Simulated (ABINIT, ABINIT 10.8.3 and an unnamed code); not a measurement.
**Do two plane-wave codes agree on NaCoO2 (R-3m)?**

Aim: repeat a many-body step on NaCoO2 (R-3m) in a second program.

Method: PBEsol and many-body steps on it, plane waves, in ABINIT 10.8.3 and the unnamed code.

Report form: the programs' logs are mostly left out.

In doubt: one-shot GW on d or f shells is unsure (step 5), so the values of those runs are not to be relied on.

## Step 1: The starting structure

It takes space group R-3m (No. 166, trigonal). Conventional cell: a = 2.881 Å, b = 2.881 Å, c = 15.440 Å, α = 90.00°, β = 90.00°, γ = 120.00°. Nearest to Na lie 6 O at 2.30 Å. Nearest to Co lie 6 O at 1.93 Å. O has 3 Co at 1.93 Å and 3 Na at 2.30 Å nearest. Farther neighbours and most contacts between anions are not listed.

The cell and positions are those that the Materials Project relaxed with its own functionals (PBE, PBE+U or r2SCAN), kept fixed.

## Step 2: Empty states on the mesh, 4×4×4 mesh, 85 bands

This step: ABINIT 10.8.3; DFT, PBEsol, plane waves, norm-conserving pseudopotentials.

The sums over transitions need many empty states on a uniform mesh; this step solves for them.

The input, run.abi:

```
acell 3*1.0 Angstrom
rprim 
  1.440684582185 0.831779631315 5.146655142004
  -1.440684582185 0.831779631315 5.146655142004
  0.000000000000 -1.663559262711 5.146655141991
ntypat 3
znucl 11 27 8
natom 4
typat 1 2 3 3
xred 
  0.000000000000 0.000000000000 0.000000000000
  0.500000000000 0.500000000000 0.500000000000
  0.230592940000 0.230592940000 0.230592940000
  0.769407060000 0.769407060000 0.769407060000
pp_dirpath "pseudos"
pseudos "Na.upf, Co.upf, O.upf"
ecut 42
ngkpt 4 4 4
nshiftk 1
shiftk 0 0 0
kptopt 1
chksymbreak 0
iscf -2
irdden 1
istwfk *1
nband 85
nbdbuf 6
tolwfr 1e-09
nstep 60
prtvol 0
indata_prefix "in"
outdata_prefix "out"
tmpdata_prefix "tmp"
```

On the command line:

```sh
> OMP_NUM_THREADS=1 mpirun -n 4 abinit run.abi > log
```

The job ended (4 MPI ranks of AMD EPYC 9R45, shared host).

Numbers from this step:

| Quantity | Value |
| --- | --- |
| gap | 0.7864 eV |
| k of the valence top | 0.5, 0.25, 0.25 |
| k of the conduction bottom | 0.5, 0.25, 0.25 |
| least direct gap | 0.7864 eV |
| k points computed | 13 |
| lowest point of the top converged band, above the valence top | 68.6756 eV |

On this mesh the gap is 0.786 eV.

The density comes from a self-consistent run that is not shown.

## Step 3: Screening, 4×4×4 mesh, 43 bands, screening to 114.3 eV

The RPA dielectric matrix is built and inverted for each q.

This step: RPA screening on PBEsol, plane waves, norm-conserving pseudopotentials.

Edit run.abi of step 2 so:

```diff
@@ -22,10 +22,11 @@
 chksymbreak 0
-iscf -2
-irdden 1
 istwfk *1
-nband 85
-nbdbuf 6
-tolwfr 1e-09
-nstep 60
-prtvol 0
+occopt 1
+irdwfk 1
+optdriver 3
+nband 43
+ecuteps 4.2
+inclvkb 2
+awtr 1
+symchi 1
 indata_prefix "in"
```

Numbers from this step:

```yaml
eps_infinity_with_local_fields_on_this_mesh_along_the_program_s_q_direction: 10.24
the_same_without_local_fields: 11.15
plasma_frequency: 37.63 eV
plane_waves_in_the_screening_matrix: 111
```

Local fields lower ε∞ by 8 %.

## Step 4: ABINIT, norm-conserving, Godby-Needs plasmon pole

The self-energy is evaluated for the states that the input lists, and the levels follow from it, in one-shot runs by the linearised quasiparticle equation.

This step: G0W0 on PBEsol, plane waves, norm-conserving pseudopotentials.

Edit run.abi of step 3 so:

```diff
@@ -25,8 +25,17 @@
 irdwfk 1
-optdriver 3
+optdriver 4
 nband 43
+gwcalctyp 0
+ecutsigx 42
+symsigma 1
+nkptgw 2
+kptgw 
+  0.5000000000 0.2500000000 0.2500000000
+  0.0000000000 0.0000000000 0.0000000000
+bdgw 
+  18 21
+  17 21
 ecuteps 4.2
-inclvkb 2
-awtr 1
-symchi 1
+irdscr 1
+ppmodel 1
 indata_prefix "in"
```

Numbers from this step:

* G0W0 gap on the points computed: 1.722 eV
* starting gap on the mesh: 0.7864 eV
* k of the valence top: 0.5, 0.25, 0.25
* k of the conduction bottom: 0.5, 0.25, 0.25
* Z at the valence top: 0.709
* Z at the conduction bottom: 0.73
* least direct G0W0 gap on the computed points: 1.722 eV

The gap on the mesh goes from 0.79 eV to 1.72 eV, a correction of +0.94 eV.

## Step 5: unnamed code, norm-conserving, Godby-Needs plasmon pole

This step: unnamed code; G0W0 on PBEsol, plane waves, norm-conserving pseudopotentials.

Now the one-shot GW correction: screening in the RPA, then the self-energy of the levels asked for.

The input, input.yaml:

```yaml
crystal:
  lattice:
    - [1.4406845822, 0.8317796313, 5.146655142]
    - [-1.4406845822, 0.8317796313, 5.146655142]
    - [0.0, -1.6635592627, 5.146655142]
  atoms:
    - { symbol: Na, position: [0.0, 0.0, 0.0] }
    - { symbol: Co, position: [0.5, 0.5, 0.5] }
    - { symbol: O, position: [0.23059294, 0.23059294, 0.23059294] }
    - { symbol: O, position: [0.76940706, 0.76940706, 0.76940706] }
kpoints:
  mp_grid: { grid: [4, 4, 4] }
hamiltonian:
  xc: pbesol
  pseudopotentials: { kind: nc, accuracy: standard }
scf:
  occupations: { method: fixed }
gw:
  n_empty_bands: 24
  ecut_chi: 114.29
  qp_bands: [v2, c2]
  qp_kpoints: [[0.5, 0.25, 0.25], [0.0, 0.0, 0.0]]
  screening: { model: godby_needs }
  pair_densities: pseudo
  plasmon_pole_fit_frequency: 37.629
basis:
  ecutwfc: 1142.88
```

On the command line:

```sh
> dft run input.yaml --threads 4 --pin off --max-ram 7372MiB --backend cpu --events-out ev --progress --plain --runs-dir out
```

It took 3.1 s on 4 threads; peak memory 0.5 GiB; 12 s of CPU time.

This step gave:

```
G0W0 gap on the points computed : 1.631 eV
starting gap on the mesh        : 0.7888 eV
Z at the valence top            : 0.7132
Z at the conduction bottom      : 0.7305
k of the valence top            : 0.25, 0.25, -0.5
k of the conduction bottom      : 0.25, 0.25, -0.5
gap by the linearised equation  : 1.647 eV
```

Against G0W0 in ABINIT (4×4×4 mesh, 43 bands, screening to 114.3 eV, Godby-Needs plasmon pole), the gap moves by −0.091 eV.

## Step 6: Side by side

Times are wall times on the hardware named with each run, good to a factor of about two.

```
                                              run   mesh  bands  screening cutoff (eV)  DFT gap (eV)  gap on the mesh (eV)  direct (eV)  ε∞ used   time
ABINIT, norm-conserving, Godby-Needs plasmon pole  4×4×4     43                  114.3         0.786                 1.722        1.722    10.24      -
unnamed code, norm-conserving, Godby-Needs plasmon pole  4×4×4     43                 114.29         0.789                 1.631            -     9.63  3.1 s
```

## Step 7: Summary of results

```yaml
abinit_norm_conserving_godby_needs_plasmon_pole: 1.722 eV
dft_norm_conserving_godby_needs_plasmon_pole: 1.631 eV
known_limits: not at the basis limit; no spin polarisation; d states lean on the start; coarse k mesh
```

In words: unnamed code, norm-conserving, Godby-Needs plasmon pole lies −0.091 eV from ABINIT, norm-conserving, Godby-Needs plasmon pole; the starts differ by +0.002 eV and the shifts by −0.093 eV. The unnamed code solves the quasiparticle equation for its root while ABINIT linearises it; linearised, the unnamed code gives 1.647 eV, −0.075 eV from ABINIT. The unnamed code builds its density on the GW mesh itself and its time holds the whole chain; ABINIT read a density from a denser mesh. Bands and cutoff are finite, so the gap is not at the basis limit. The miss can reach some tenths of an eV and take either sign; the mesh is an error of its own. In the G0W0 runs levels were corrected at 2 k points alone, so a gap called «on the mesh» is the least over those, and an edge elsewhere would be missed. The 4×4×4 mesh is coarse for this cell (its supercell is 22 Å along the shortest edge). The RPA ε∞ on it, from the PBEsol start, is 5.21 and 11.84; such meshes misread the long-range screening, most where the gap is narrow. The runs have no spin polarisation. For a closed low-spin shell that is the natural state; where a d or f shell is open it is a constraint, and the gap is then not the crystal's own. With d states at the gap, one-shot GW leans hard on its start.

[Paths, hosts, dates, memory and timing lines, banners, echoed tables and standing remarks are left out of the program output.]

[Logs are printed without paths, hosts, clocks, repeated set-up lines and the standing remarks that a program may print on its own settings, such as how far it seeks lower states.]

[Runs of the session that timed out or met a known fault of the program may be left out.]

[Hosts, paths, dates, database ids (printed as entryN), source tags and the programs' standing remarks are cut or masked in the printed files.]

[G0W0 gaps are taken among the corrected bands and points alone; a level outside them can change the order at an edge.]

[Where the unnamed code stands beside ABINIT at settings called matched, ABINIT's density can come from a denser mesh and the files from another edition; pairs whose starting gaps differed by over 0.03 eV were left out, so agreement reads better than it is.]
